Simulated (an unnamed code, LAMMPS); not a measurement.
# Elastic response of glassy 57SiO2-27Al2O3-16BaO (mol %) (149 atoms)

How stiff is glassy 57SiO2-27Al2O3-16BaO (mol %) (149 atoms)?

Main program and level: unnamed code; Kohn-Sham DFT, PBEsol, PAW (set soft_2), plane waves.

## (1) Set-up

The cell holds 149 atoms: 25 Si, 24 Al, 7 Ba and 93 O. Its edges and angles: a = 12.007 Å, b = 12.007 Å, c = 12.007 Å, α = 90.0°, β = 90.0°, γ = 90.0°. 149 atoms (25 Si, 24 Al, 7 Ba, 93 O) placed at random at 3.64 g/cm³, melted at 4000 K for 10 ps at fixed volume with the Morse and Coulomb pair potential with partial charges (Pedone, Malavasi, Menziani, Cormack and Segre, J. Phys. Chem. B 110, 11780 (2006)). Quenched from 4000 K to 300 K at 25 K/ps and fixed volume, held 5 ps.

Limits known from the start: The quench rate of 25 K/ps far exceeds what a furnace or splat quench reaches, so expect more defects and frozen-in strain than in a real sample. The network of bonds at the start is that of the classical potential that made the cell, and needn't be the one that DFT or experiment would give. Sampling is at Γ alone. The levels lack spin–orbit coupling, which is large for the heavy elements here.

## (2) Single point at the start

A single point comes first, to see the forces before anything moves.

File input.yaml:

```yaml
crystal:
  lattice:
    - [12.0072, 0.0, 0.0]
    - [0.0, 12.0072, 0.0]
    - [0.0, 0.0, 12.0072]
  atoms:
    - { symbol: Si, position: [0.76, 0.20922, 0.92907] }
    - { symbol: Si, position: [0.18014, 0.39319, 0.3922] }
    - { symbol: Si, position: [0.70009, 0.07556, 0.26396] }
    - { symbol: Si, position: [0.48114, 0.94072, 0.31882] }
    - { symbol: Si, position: [0.31994, 0.282, 0.06884] }
    - { symbol: Si, position: [0.84623, 0.88417, 0.19914] }
    - { symbol: Si, position: [0.08843, 0.16328, 0.28202] }
    - { symbol: Si, position: [0.99746, 0.9355, 0.76728] }
    - { symbol: Si, position: [0.67764, 0.41646, 0.61998] }
    - { symbol: Si, position: [0.17529, 0.53103, 0.82223] }
    - { symbol: Si, position: [0.12502, 0.45452, 0.06184] }
    - { symbol: Si, position: [0.27452, 0.03425, 0.17599] }
    - { symbol: Si, position: [0.24796, 0.64426, 0.1896] }
    - { symbol: Si, position: [0.41498, 0.0491, 0.55993] }
    - { symbol: Si, position: [0.8744, 0.56102, 0.85499] }
    - { symbol: Si, position: [0.17389, 0.09572, 0.64601] }
    - { symbol: Si, position: [0.80344, 0.64577, 0.28577] }
    - { symbol: Si, position: [0.58057, 0.7854, 0.06197] }
    - { symbol: Si, position: [0.83282, 0.29847, 0.36876] }
    - { symbol: Si, position: [0.33206, 0.81961, 0.02217] }
    - { symbol: Si, position: [0.97472, 0.80525, 0.54426] }
    - { symbol: Si, position: [0.02254, 0.27132, 0.54763] }
    - { symbol: Si, position: [0.38616, 0.6315, 0.52817] }
    - { symbol: Si, position: [0.41831, 0.53144, 0.90592] }
    - { symbol: Si, position: [0.49684, 0.92199, 0.77657] }
    - { symbol: Al, position: [0.13796, 0.50223, 0.58327] }
    - { symbol: Al, position: [0.9105, 0.02548, 0.4396] }
    - { symbol: Al, position: [0.95316, 0.29256, 0.1174] }
    - { symbol: Al, position: [0.59937, 0.05678, 0.03414] }
    - { symbol: Al, position: [0.49959, 0.25842, 0.8971] }
    - { symbol: Al, position: [0.46431, 0.50002, 0.14092] }
    - { symbol: Al, position: [0.74618, 0.97716, 0.81595] }
    [... 111 atom lines left out ...]
    - { symbol: O, position: [0.10764, 0.64541, 0.81941] }
    - { symbol: O, position: [0.06938, 0.74782, 0.07501] }
    - { symbol: O, position: [0.84331, 0.2386, 0.02886] }
    - { symbol: O, position: [0.07261, 0.73066, 0.49345] }
    - { symbol: O, position: [0.14811, 0.47371, 0.9337] }
    - { symbol: O, position: [0.65228, 0.44272, 0.74485] }
kpoints:
  mp_grid: { grid: [1, 1, 1] }
hamiltonian:
  xc: pbesol
scf:
  occupations: { method: fixed }
output:
  forces: true
```

Launch:

```bash
> dft run input.yaml --threads 4 --pin off --max-ram 8192MiB --backend cpu --events-out ev --progress --plain --runs-dir out
```

Numbers of over 12 decimals in the logs are rounded to 6 here.

Output:

```text
Engine: dft, x86_64-unknown-linux-gnu
Pseudopotentials: kind: paw
Pseudopotential: Si, paw, valence charge 4, recommended cutoff 420 eV (normal), Si.paw
Pseudopotential: Al, paw, valence charge 3, recommended cutoff 420 eV (normal), Al.paw
Pseudopotential: Ba, paw, valence charge 10, recommended cutoff 420 eV (normal), Ba.paw
Pseudopotential: O, paw, valence charge 6, recommended cutoff 420 eV (normal), O.paw
Functional definition: PBEsol
  exchange = pbesol_x
  correlation = pbesol_c
Crystal: 149 atoms, lattice volume = 1731.112 Å³
Basis set: ecut = 420 eV, 33833 PW (Γ), exchange–correlation on 162×162×162 points (8 copies of the dense FFT grid, shifted against one another)
Bands: 549, of which v1, the nominal top of the filled ones, is band 400 counted from 1 (399 counted from 0)
Symmetry: 1 space group operations
Space group: P1 (ITA 1), of the structure as read, at distance tolerance 1.2e-4 Å
k-points: 1
Non-local potential: Si, projectors of the file, l = 0: 2, l = 1: 2, l = 2: 2
Non-local potential: Al, projectors of the file, l = 0: 2, l = 1: 2, l = 2: 1
Non-local potential: Ba, projectors of the file, l = 0: 3, l = 1: 2, l = 2: 2, l = 3: 2
Non-local potential: O, projectors of the file, l = 0: 2, l = 1: 2, l = 2: 1
PAW form: soft (Blöchl's): semilocal exchange-correlation on the pseudo side does not see the compensation charge
PAW frozen core: Si, regenerated for the run's functional, and the local potential with it (the file was generated under x = pbe(κ = 0.804, μ = 0.219515), c = pbe(β = 0.066725))
PAW frozen core: Al, regenerated for the run's functional, and the local potential with it (the file was generated under x = pbe(κ = 0.804, μ = 0.219515), c = pbe(β = 0.066725))
PAW frozen core: Ba, regenerated for the run's functional, and the local potential with it (the file was generated under x = pbe(κ = 0.804, μ = 0.219515), c = pbe(β = 0.066725))
PAW frozen core: O, regenerated for the run's functional, and the local potential with it (the file was generated under x = pbe(κ = 0.804, μ = 0.219515), c = pbe(β = 0.066725))
PAW one-centre angular grid: Si, 110 points (default); XC on 64 Gauss nodes
PAW one-centre angular grid: Al, 110 points (default); XC on 64 Gauss nodes
PAW one-centre angular grid: Ba, 194 points (default); XC on 64 Gauss nodes
PAW one-centre angular grid: O, 110 points (default); XC on 64 Gauss nodes
Initial density: superposition of atomic densities (neutral atoms: chi_scale 0, normalization atom), corrected by the library's trained network
Initial wavefunctions: pseudopotential atomic-orbital guess
Functional: x = pbesol(κ = 0.804, μ = 0.123457), c = pbesol(β = 0.046)
SCF iter   1: F=—  HF=-121501.050954 eV  |F-HF|=—  |Δ(HF+E_count)|=         —  Δρ=1.30e-2  dr2=2.34e0  ethr=1.77e-3  ⟨swp⟩=7.0  Hψ=1904  notcnv=0  defer=146
preconditioner: auto → Resta (q_TF=auto, 2.399 Å⁻¹)  ε∞=3.5  [insulator: Δε(μ)=3.178 eV  Ē_g=15.712 eV  n_scr=436 (ndim 8)  ℏωp=25.0 eV  f_vac=0.031  ε∞_Penn≈3.5]
SCF iter   2: F=—  HF=-121500.391362 eV  |F-HF|=—  |Δ(HF+E_count)|=   6.60e-1  Δρ=2.14e-3  dr2=5.48e-2  ethr=2.92e-4  ⟨swp⟩=2.0  Hψ=838  notcnv=0  defer=147
SCF iter   3: F=—  HF=-121500.389864 eV  |F-HF|=—  |Δ(HF+E_count)|=   1.50e-3  Δρ=1.04e-3  dr2=1.90e-2  ethr=6.85e-6  ⟨swp⟩=2.0  Hψ=716  notcnv=0  defer=124
automatic band count: iteration 3 solves 526 bands in place of 549: the levels show a gap, and the empty bands left out lie too high to hold charge; the band table lists the bands solved (type scf.n_extra_bands for more)
SCF iter   4: F=—  HF=-121500.391868 eV  |F-HF|=—  |Δ(HF+E_count)|=   2.00e-3  Δρ=8.66e-4  dr2=1.12e-2  ethr=2.37e-6  ⟨swp⟩=2.0  Hψ=726  notcnv=0  defer=124
SCF iter   5: F=—  HF=-121500.389904 eV  |F-HF|=—  |Δ(HF+E_count)|=   1.96e-3  Δρ=1.69e-4  dr2=5.57e-4  ethr=1.39e-6  ⟨swp⟩=2.0  Hψ=717  notcnv=0  defer=124
SCF iter   6: F=—  HF=-121500.389971 eV  |F-HF|=—  |Δ(HF+E_count)|=   6.67e-5  Δρ=6.95e-5  dr2=7.26e-5  ethr=6.96e-8  ⟨swp⟩=2.0  Hψ=797  notcnv=0  defer=124
SCF iter   7: F=—  HF=-121500.394207 eV  |F-HF|=—  |Δ(HF+E_count)|=   4.24e-3  Δρ=1.50e-5  dr2=3.57e-6  ethr=9.08e-9  ⟨swp⟩=2.0  Hψ=893  notcnv=0  defer=124
SCF iter   8: F=—  HF=-121500.394210 eV  |F-HF|=—  |Δ(HF+E_count)|=   2.36e-6  Δρ=5.90e-6  dr2=5.63e-7  ethr=4.46e-10  ⟨swp⟩=2.0  Hψ=725  notcnv=0  defer=124
SCF iter   9: F=—  HF=-121500.394210 eV  |F-HF|=—  |Δ(HF+E_count)|=   3.46e-7  Δρ=3.48e-6  dr2=1.73e-7  ethr=1.25e-11  ⟨swp⟩=5.0  Hψ=1640  notcnv=0
SCF iter  10: F=-121500.394210 eV  HF=-121500.394210 eV  |F-HF|=7.35e-9  |Δ(HF+E_count)|=   1.46e-8  Δρ=7.57e-7  dr2=1.07e-8  ethr=1.25e-11  ⟨swp⟩=4.0  Hψ=1625  notcnv=0
SCF 1 converged in 10 iterations: F = -121500.394210 eV  dr2 = 1.07e-8
  greatest PAW one-centre occupation: 0.955 electrons in one spin orbital (limit 2), on the Ba atom at site 52 (counted from 0), in its partial waves of l = 0
SCF converged after 10 iterations
Free energy (F): -121500.394210 eV
Harris-Foulkes:  -121500.394210 eV  (|F-HF|=7.35e-9)
Internal energy: -121500.394210 eV  (E = F + TS)
E sigma→0 (E₀):  -121500.394210 eV
Fermi energy:    6.777517 eV
--- Per-component energies (eV) ---
  E_band       = -1448.628739
  E_kinetic    = 19552.963215
  E_local      = -41666.159722  (includes V_loc(G=0)·N_el)
  E_nonlocal   = 5773.723558
  E_hartree    = 15195.985643
  E_xc         = -10370.611003
  E_vxc        = -11664.536869  (∫ρ·V_xc dr)
  E_paw        = -73634.436363  (= ΣΔE_a)
  E_vpaw       = -3836.830102  (= ΣTr[D̂ρ^β])
  E_aug_tail   = 0.236765  (compensation charges beyond the density's cutoff)
  E_ewald      = -36357.686462
  E_core_change = 5.590160  (= ΣΔE_core)
  E_smearing   = -0.000000  (= −TS)
  E_closure    = 0.000000  (closes the sum)
  Σ components = -121500.394210   (vs F -121500.394210, Δ=0.00e0)
--- Forces (eV/Å), atoms counted from 1 ---
  atom   1  Si    -0.60071171     0.70155187     0.46630524
  atom   2  Si     1.15227268    -2.70242911    -0.41557054
  atom   3  Si    -1.32639254     2.21373495     0.56777505
  atom   4  Si     0.56563947     0.89704014     1.99797651
  atom   5  Si    -1.99600915    -0.20207951     1.57891072
  atom   6  Si    -0.46848615    -1.23298316    -1.79492776
  atom   7  Si     1.08318677     1.38812863    -0.08604756
  atom   8  Si    -0.19220209    -0.70604535    -1.10751934
  atom   9  Si     3.61489790    -1.03287505     1.14861698
  atom  10  Si     0.63537882     1.53718538    -0.54688425
  atom  11  Si     1.66457544    -0.48351829     1.23854838
  atom  12  Si     0.22739890    -1.30040008    -0.29404635
  atom  13  Si    -0.44546352     4.65735135     0.82440612
  atom  14  Si     1.50460829    -2.73784893     2.70641398
[...]
atom 148  O     -0.78393028    -1.23914165     1.38713155
  atom 149  O     -1.06236545     0.67828969     2.09875363
  max |Σ_I F_I| component: 3.16e-5 eV/Å
```

Elapsed: 26 s, on 4 threads of AMD EPYC 7R43, shared host; peak memory 2.5 GiB; 82 s of CPU time.

The r.m.s. force at the start is 1.2 eV/Å.

## (3) Cell and atoms relaxed

Cell and atoms are freed together, to release stress as well as forces.

File input.yaml:

```yaml
crystal:
  lattice:
    - [12.0072, 0.0, 0.0]
    - [0.0, 12.0072, 0.0]
    - [0.0, 0.0, 12.0072]
  atoms:
    [... the 149 atom lines of step 2 ...]
kpoints:
  mp_grid: { grid: [1, 1, 1] }
hamiltonian:
  xc: pbesol
scf:
  occupations: { method: fixed }
output:
  forces: true
relax:
  f_tol: 0.05
  max_steps: 150
  cell: {}
```

Output:

```text
[...]
Crystal: 149 atoms, lattice volume = 1731.112 Å³
Basis set: ecut = 420 eV, 33833 PW (Γ), exchange–correlation on 162×162×162 points (8 copies of the dense FFT grid, shifted against one another)
Bands: 549, of which v1, the nominal top of the filled ones, is band 400 counted from 1 (399 counted from 0)
Symmetry: 1 space group operations
[...]
k-points: 1
[...]
SCF iter   1: F=—  HF=-121501.050954 eV  |F-HF|=—  |Δ(HF+E_count)|=         —  Δρ=1.30e-2  dr2=2.34e0  ethr=1.77e-3  ⟨swp⟩=7.0  Hψ=1904  notcnv=0  defer=146
[...]
SCF iter   5: F=—  HF=-121500.389944 eV  |F-HF|=—  |Δ(HF+E_count)|=   1.94e-3  Δρ=1.69e-4  dr2=5.57e-4  ethr=1.39e-6  ⟨swp⟩=2.0  Hψ=717  notcnv=0  defer=124
[...]
SCF iter   9: F=—  HF=-121500.394210 eV  |F-HF|=—  |Δ(HF+E_count)|=   3.46e-7  Δρ=3.48e-6  dr2=1.73e-7  ethr=1.25e-11  ⟨swp⟩=5.0  Hψ=1640  notcnv=0
SCF iter  10: F=-121500.394210 eV  HF=-121500.394210 eV  |F-HF|=7.38e-9  |Δ(HF+E_count)|=   1.47e-8  Δρ=7.57e-7  dr2=1.07e-8  ethr=1.25e-11  ⟨swp⟩=4.0  Hψ=1625  notcnv=0
SCF 1 converged in 10 iterations: F = -121500.394210 eV  dr2 = 1.07e-8
[...]
relax step   1: F+E_penalty+E_count = -121500.39420996 eV  Δ(F+E_penalty+E_count) = +0.000e0 eV  max|allowed force component| = 4.657e0 eV/Å  Δτ_max = 0.0000 Å  P = +6.944 GPa  Ω = 1731.112 Å³  (10 SCF iters, dr2 threshold 1.00e-7 eV, accepted)
[... from here on, the SCF cycles and remarks between the steps are left out ...]
relax step   2: F+E_penalty+E_count = -121506.59602672 eV  Δ(F+E_penalty+E_count) = -6.202e0 eV  max|allowed force component| = 2.683e0 eV/Å  Δτ_max = 0.1950 Å  P = +3.597 GPa  Ω = 1750.569 Å³  energy of the carried Pulay correction = -8.092e-2 eV  (8 SCF iters, dr2 threshold 1.49e-5 eV, accepted)
relax step   3: F+E_penalty+E_count = -121510.27078549 eV  Δ(F+E_penalty+E_count) = -3.675e0 eV  max|allowed force component| = 9.908e-1 eV/Å  Δτ_max = 0.1901 Å  P = -0.185 GPa  Ω = 1771.659 Å³  energy of the carried Pulay correction = -1.676e-1 eV  (8 SCF iters, dr2 threshold 1.49e-5 eV, accepted)
relax step   4: F+E_penalty+E_count = -121511.01362479 eV  Δ(F+E_penalty+E_count) = -7.428e-1 eV  max|allowed force component| = 6.652e-1 eV/Å  Δτ_max = 0.1964 Å  P = -0.515 GPa  Ω = 1772.370 Å³  energy of the carried Pulay correction = -1.705e-1 eV  (7 SCF iters, dr2 threshold 1.49e-5 eV, accepted)
relax step   5: F+E_penalty+E_count = -121511.84413319 eV  Δ(F+E_penalty+E_count) = -8.305e-1 eV  max|allowed force component| = 4.163e-1 eV/Å  Δτ_max = 0.2000 Å  P = +0.067 GPa  Ω = 1765.335 Å³  energy of the carried Pulay correction = -1.417e-1 eV  (7 SCF iters, dr2 threshold 1.49e-5 eV, accepted)
relax step   6: F+E_penalty+E_count = -121512.05488338 eV  Δ(F+E_penalty+E_count) = -2.108e-1 eV  max|allowed force component| = 2.380e-1 eV/Å  Δτ_max = 0.2000 Å  P = -0.023 GPa  Ω = 1769.094 Å³  energy of the carried Pulay correction = -1.571e-1 eV  (7 SCF iters, dr2 threshold 1.08e-5 eV, accepted)
relax step   7: F+E_penalty+E_count = -121512.20346782 eV  Δ(F+E_penalty+E_count) = -1.486e-1 eV  max|allowed force component| = 4.768e-1 eV/Å  Δτ_max = 0.2000 Å  P = +0.136 GPa  Ω = 1763.819 Å³  energy of the carried Pulay correction = -1.355e-1 eV  (8 SCF iters, dr2 threshold 3.54e-6 eV, accepted)
relax step   8: F+E_penalty+E_count = -121512.25769940 eV  Δ(F+E_penalty+E_count) = -5.423e-2 eV  max|allowed force component| = 4.606e-1 eV/Å  Δτ_max = 0.1262 Å  P = -0.108 GPa  Ω = 1766.431 Å³  energy of the carried Pulay correction = -1.462e-1 eV  (6 SCF iters, dr2 threshold 1.42e-5 eV, accepted)
relax step   9: F+E_penalty+E_count = -121512.34861164 eV  Δ(F+E_penalty+E_count) = -9.091e-2 eV  max|allowed force component| = 2.897e-1 eV/Å  Δτ_max = 0.2000 Å  P = +0.013 GPa  Ω = 1766.982 Å³  energy of the carried Pulay correction = -1.485e-1 eV  (7 SCF iters, dr2 threshold 1.33e-5 eV, accepted)
relax step  10: F+E_penalty+E_count = -121512.39102198 eV  Δ(F+E_penalty+E_count) = -4.241e-2 eV  max|allowed force component| = 4.152e-1 eV/Å  Δτ_max = 0.1945 Å  P = -0.103 GPa  Ω = 1768.526 Å³  energy of the carried Pulay correction = -1.548e-1 eV  (7 SCF iters, dr2 threshold 5.25e-6 eV, accepted)
relax step  11: F+E_penalty+E_count = -121512.45051978 eV  Δ(F+E_penalty+E_count) = -5.950e-2 eV  max|allowed force component| = 2.796e-1 eV/Å  Δτ_max = 0.2000 Å  P = +0.115 GPa  Ω = 1769.438 Å³  energy of the carried Pulay correction = -1.585e-1 eV  (7 SCF iters, dr2 threshold 1.08e-5 eV, accepted)
relax step  12: F+E_penalty+E_count = -121512.45175629 eV  Δ(F+E_penalty+E_count) = -1.237e-3 eV  max|allowed force component| = 3.168e-1 eV/Å  Δτ_max = 0.2000 Å  P = -0.007 GPa  Ω = 1772.898 Å³  energy of the carried Pulay correction = -1.727e-1 eV  (7 SCF iters, dr2 threshold 4.89e-6 eV, accepted)
relax step  13: F+E_penalty+E_count = -121512.45317745 eV  Δ(F+E_penalty+E_count) = -1.421e-3 eV  max|allowed force component| = 3.044e-1 eV/Å  Δτ_max = 0.1540 Å  P = +0.001 GPa  Ω = 1772.632 Å³  energy of the carried Pulay correction = -1.716e-1 eV  (7 SCF iters, dr2 threshold 6.27e-6 eV, accepted)
relax step  14: F+E_penalty+E_count = -121512.48815904 eV  Δ(F+E_penalty+E_count) = -3.498e-2 eV  max|allowed force component| = 1.111e-1 eV/Å  Δτ_max = 0.2000 Å  P = +0.000 GPa  Ω = 1771.634 Å³  energy of the carried Pulay correction = -1.675e-1 eV  (7 SCF iters, dr2 threshold 5.79e-6 eV, accepted)
relax step  15: F+E_penalty+E_count = -121512.49802949 eV  Δ(F+E_penalty+E_count) = -9.870e-3 eV  max|allowed force component| = 1.725e-1 eV/Å  Δτ_max = 0.1132 Å  P = +0.028 GPa  Ω = 1771.143 Å³  energy of the carried Pulay correction = -1.655e-1 eV  (8 SCF iters, dr2 threshold 7.72e-7 eV, accepted)
relax step  16: F+E_penalty+E_count = -121512.50188409 eV  Δ(F+E_penalty+E_count) = -3.855e-3 eV  max|allowed force component| = 3.033e-1 eV/Å  Δτ_max = 0.1016 Å  P = +0.067 GPa  Ω = 1769.833 Å³  energy of the carried Pulay correction = -1.601e-1 eV  (7 SCF iters, dr2 threshold 1.86e-6 eV, rejected (line search))
relax step  17: F+E_penalty+E_count = -121512.51276084 eV  Δ(F+E_penalty+E_count) = -1.473e-2 eV  max|allowed force component| = 7.252e-2 eV/Å  Δτ_max = 0.0508 Å  P = +0.011 GPa  Ω = 1770.980 Å³  energy of the carried Pulay correction = -1.648e-1 eV  (11 SCF iters, accepted)
relax step  18: F+E_penalty+E_count = -121512.51833171 eV  Δ(F+E_penalty+E_count) = -5.571e-3 eV  max|allowed force component| = 1.619e-2 eV/Å  Δτ_max = 0.0418 Å  P = +0.000 GPa  Ω = 1770.756 Å³  energy of the carried Pulay correction = -1.639e-1 eV  (7 SCF iters, dr2 threshold 3.29e-7 eV, accepted)
relax step  19: F+E_penalty+E_count = -121512.75734541 eV  Δ(F+E_penalty+E_count) = -2.390e-1 eV  max|allowed force component| = 1.679e-2 eV/Å  Δτ_max = 0.0000 Å  P = +0.231 GPa  Ω = 1770.756 Å³  stress off target by 4.37e-1 GPa  SCF on the basis re-selected at this cell (its energy is not comparable with the rows above)  (7 SCF iters)
relax step  20: F+E_penalty+E_count = -121512.74798204 eV  Δ(F+E_penalty+E_count) = +9.363e-3 eV  max|allowed force component| = 4.722e-2 eV/Å  Δτ_max = 0.0269 Å  P = +0.020 GPa  Ω = 1774.219 Å³  energy of the carried Pulay correction = -1.449e-2 eV  (7 SCF iters, dr2 threshold 4.78e-7 eV, accepted)
relax step  21: F+E_penalty+E_count = -121512.76262645 eV  Δ(F+E_penalty+E_count) = -1.464e-2 eV  max|allowed force component| = 4.716e-2 eV/Å  Δτ_max = 0.0000 Å  P = +0.025 GPa  Ω = 1774.219 Å³  stress off target by 4.40e-2 GPa  SCF on the basis re-selected at this cell (its energy is not comparable with the rows above)  (6 SCF iters)
[...]
SCF converged after 6 iterations
Free energy (F): -121512.762626 eV
[...]
Internal energy: -121512.762626 eV  (E = F + TS)
E sigma→0 (E₀):  -121512.762626 eV
Fermi energy:    5.595311 eV
[...]
Σ components = -121512.762626   (vs F -121512.762626, Δ=0.00e0)
--- Forces (eV/Å), atoms counted from 1 ---
  atom   1  Si    -0.01777027    -0.01328854    -0.00102420
  atom   2  Si    -0.01032677     0.00110816    -0.00142170
  atom   3  Si    -0.01606498     0.00194631     0.01142888
  atom   4  Si     0.02849709    -0.04716327     0.04712780
[...]
atom 149  O      0.00560453     0.00330624    -0.00354330
  max |Σ_I F_I| component: 5.89e-6 eV/Å
--- Stress (GPa, compression-positive) ---
        0.019931       0.009282      -0.000532
        0.009284       0.027867      -0.014287
       -0.000535      -0.014284       0.027318
  P = ⅓ Tr σ = 0.0250 GPa (0.250 kbar)
--- Relaxed structure (19 steps of the walk, 18 accepted, 2 SCFs on fresh bases) ---
  F+E_penalty+E_count = -121512.76262645 eV   max|allowed force component| = 4.716e-2 eV/Å   (the final SCF, on the basis selected at the relaxed cell)
  cell:  # Å, volume = 1774.2190 Å³
    - [11.841193, -0.067821, 0.038992]
    - [-0.067821, 12.138881, 0.020828]
    - [0.038992, 0.020828, 12.343912]
  atoms:
    - { symbol: Si, position: [0.773489, 0.224502, 0.925725] }
    - { symbol: Si, position: [0.174874, 0.387625, 0.391597] }
    - { symbol: Si, position: [0.702520, 0.068730, 0.254668] }
    - { symbol: Si, position: [0.480171, 0.936979, 0.330452] }
[...]
- { symbol: O, position: [0.642926, 0.449614, 0.737151] }
```

Run time: 6.8 min. Hardware: 4 threads; peak memory 2.7 GiB; 26 min of CPU time.

The relaxation converged after 19 steps, with a largest force component of 0.047 eV/Å.

(Continued in part 2 of 3.)

[Logs are printed without paths, hosts, clocks, repeated set-up lines and the standing remarks that a program may print on its own settings, such as how far it seeks lower states.]

[Hosts, paths, dates, database ids (printed as entryN), source tags and the programs' standing remarks are cut or masked in the printed files.]
